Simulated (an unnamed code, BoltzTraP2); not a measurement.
# Band extrema and thermoelectric coefficients of Mg2Ge, part 2 of 2

How do electrons and holes move in Mg2Ge? Find the band edges, their curvature and the transport coefficients against doping.

unnamed code; DFT PBE, scalar-relativistic, plane waves, PAW.

So far, gap on the ground-state mesh (eV): step 2 (a first look on a coarse mesh) 0.140; step 3 (relaxing cell and atoms, k-mesh 10×10×10, smearing width 0.01 eV) 0.166; step 6 (k-mesh 10×10×10, smearing width 0.01 eV, other band count) 0.166.

The database entry behind the starting cell differs from later determinations by our own check (0.1 to 0.3 % short, probably kX units), so it need not match the best structure at ambient conditions.

## Step 8: The same bands in BoltzTraP2

BoltzTraP2 reads the same dense bands, as an independent check.

This step: DFT PBE, scalar-relativistic, plane waves, PAW; rigid bands, constant relaxation time (BoltzTraP2 26.3.1).

The run is started by

```bash
$ btp2 -vv -n 2 interpolate -m 5 -e -0.1 -E 0.1 boltztrap.boltztrap
$ btp2 -vv -n 2 integrate interpolation.bt2 250:800:250
```

Elapsed: 3.7 s, on 2 threads of Intel Xeon 6975P-C (Granite Rapids), shared host; peak memory 1.1 GiB; 4.2 s of CPU time.

Resolved: 1.6 or more steps of the interpolation mesh to the thermal or Fermi wavevector, and some 400 points in the thermal shell; interpolated between the rows of .condtens and .halltens to the stated doping; x, y and z agree. Transport, by row:

```csv
T (K),"doping (cm^-3, + holes)",mu - E_VBM (eV),S x (uV/K),sigma/tau x (1/(Ω m s)),kappa_e/tau x (W/(m K s)),"R_H xyz, B along z (cm³/C)",resolved by the mesh
250,-1.00e21,0.5628,-31.5,8.25e19,4.79e14,-0.00264,no
250,-3.00e20,0.3834,-48.6,2.48e19,1.50e14,-0.0104,no
250,-1.00e20,0.2825,-85.2,9.16e18,5.03e13,-0.0445,no
250,-3.00e19,0.2151,-141.3,2.78e18,1.54e13,-0.183,no
250,-1.00e19,0.1769,-214.3,9.59e17,5.30e12,-0.565,no
250,-1.00e18,0.1231,-273.4,1.25e17,4.07e12,-3.5,no
250,1.00e18,0.0766,405.9,1.21e17,4.15e12,3.42,no
250,1.00e19,0.0286,353.5,9.31e17,3.82e12,0.593,no
250,3.00e19,0.0015,259.1,2.87e18,1.04e13,0.193,no
250,1.00e20,-0.0354,150.3,9.88e18,3.76e13,0.0551,no
250,3.00e20,-0.0898,73.4,2.47e19,1.48e14,0.0195,no
250,1.00e21,-0.2161,33.4,6.99e19,4.59e14,0.00521,no
500,-1.00e21,0.5558,-64.2,8.12e19,9.96e14,-0.00288,no
500,-3.00e20,0.3717,-99,2.48e19,3.05e14,-0.0105,no
500,-1.00e20,0.2641,-147.5,8.82e18,1.09e14,-0.0406,no
500,-3.00e19,0.1867,-189.6,2.99e18,7.53e13,-0.127,no
500,-1.00e19,0.1445,-115.3,1.67e18,1.04e14,-0.139,no
500,-1.00e18,0.1189,25.7,1.43e18,1.19e14,-0.0106,no
500,1.00e18,0.1087,92.3,1.46e18,1.19e14,0.0417,no
500,1.00e19,0.089,199.5,1.70e18,1.05e14,0.152,no
500,3.00e19,0.053,270.7,3.01e18,7.52e13,0.142,no
500,1.00e20,-0.0047,216.4,8.78e18,8.98e13,0.053,no
500,3.00e20,-0.0763,137,2.46e19,2.40e14,0.0171,no
500,1.00e21,-0.2098,70.6,7.22e19,8.20e14,0.00472,no
750,-1.00e21,0.5444,-94.5,8.18e19,1.49e15,-0.00297,yes
750,-3.00e20,0.3526,-141.2,2.50e19,4.97e14,-0.0104,no
750,-1.00e20,0.2382,-170,9.48e18,3.34e14,-0.0299,no
750,-3.00e19,0.1676,-93.3,5.34e18,4.39e14,-0.029,no
750,-1.00e19,0.1437,-21.8,4.85e18,4.75e14,-0.00814,no
750,-1.00e18,0.1312,21.9,4.78e18,4.82e14,0.00343,no
750,1.00e18,0.1287,30.9,4.78e18,4.83e14,0.00625,no
750,1.00e19,0.1168,73.1,4.86e18,4.78e14,0.0188,no
750,3.00e19,0.0945,142.8,5.38e18,4.45e14,0.038,no
750,1.00e20,0.0352,216.3,9.34e18,3.29e14,0.0389,yes
750,3.00e20,-0.0518,175.5,2.38e19,3.96e14,0.0161,yes
750,1.00e21,-0.1983,102.1,7.12e19,1.14e15,0.00453,yes
```

## Step 9: Another input tried, k-mesh 10×10×10

In this try the input is made faulty on purpose, to show what that does.

An input tried on the way.

This step: DFT PBE, scalar-relativistic, plane waves, PAW (unnamed code).

Contents of input.yaml:

```yaml
crystal:
  lattice:
    - [0.0, 3.2109592251, 3.2109592251]
    - [3.2109592251, 0.0, 3.2109592251]
    - [3.2109592251, 3.2109592251, 0.0]
  atoms:
    - { symbol: Mg, position: [0.25, 0.25, 0.25] }
    - { symbol: Mg, position: [0.75, 0.75, 0.75] }
    - { symbol: Ge, position: [0.0, 0.0, 0.0] }
kpoints:
  mp_grid: { grid: [10, 10, 10] }
hamiltonian:
  xc: pbe
scf:
  occupations: { method: gaussian, width: 0.01 }
output:
  forces: true
  stress: true
  eigenvalues: true
  boltztrap: { nscf_kmesh: { kspacing: 0.1 } }
```

The run is started by

```bash
$ dft run input.yaml --threads 2 --pin off --max-ram 5120MiB --backend cpu --events-out ev --progress --plain --runs-dir out
```

The job ended after 0.02 s (2 threads; peak memory 0.03 GiB).

The input was rejected at the start.

The program's message: “Error: YAML parse error: error: line 20 column 28: expected sequence start
  --> <input>:20:28
   |
18 |   stress: true
19 |   eigenvalues: true
20 |   boltztrap: { nscf_kmesh: { kspacing: 0.1 } } …”

The fault put into the input: a spacing typed where the band mesh wants three integers.

## Step 10: Results

```
gap                                                      : 0.166 eV, indirect
valence-band maximum                                     : Γ
conduction-band minimum                                  : X
electron masses (mₑ)                                     : 0.188, 0.188, 0.551
electron valleys                                         : 3
hole masses along [100], from the top branch down (mₑ)   : 0.343, 0.343, 0.0704
hole masses along [111], from the top branch down (mₑ)   : 0.951, 0.951, 0.0561
Seebeck coefficient at 300 K, n-type 1e19 cm⁻³ (x, y, z) : -234, -234, -234 µV/K
Seebeck coefficient at 300 K, p-type 1e19 cm⁻³ (x, y, z) : 353, 353, 353 µV/K
```

What this shows: Mg2Ge has an indirect gap of 0.17 eV at this level, from Γ to X. The conduction valley is anisotropic: its heaviest mass is 2.9 times its lightest. The valence top is 3-fold degenerate, so holes have several branches whose masses depend on direction. Spin–orbit coupling, left out here, would split a branch off, which lowers the hole density of states and the p-type Seebeck coefficient. At 1e20 cm⁻³ and 300 K the power factor over τ is larger for holes, by a factor of 3.4; equal relaxation times are assumed, which favours heavy bands. At low doping and high temperature, carriers excited across this gap cut the Seebeck coefficient and raise the Lorenz number. Semilocal functionals usually give gaps that are too small, and light masses that are too light along with them. Spin–orbit coupling is left out, which can shift and split bands of the heavier elements.

[Launcher and loader lines and one remark on files are left out of these logs.]

[Logs are printed without paths, hosts, clocks, repeated set-up lines and the standing remarks that a program may print on its own settings, such as how far it seeks lower states.]

[Hosts, paths, dates, database ids (printed as entryN), source tags and the programs' standing remarks are cut or masked in the printed files.]
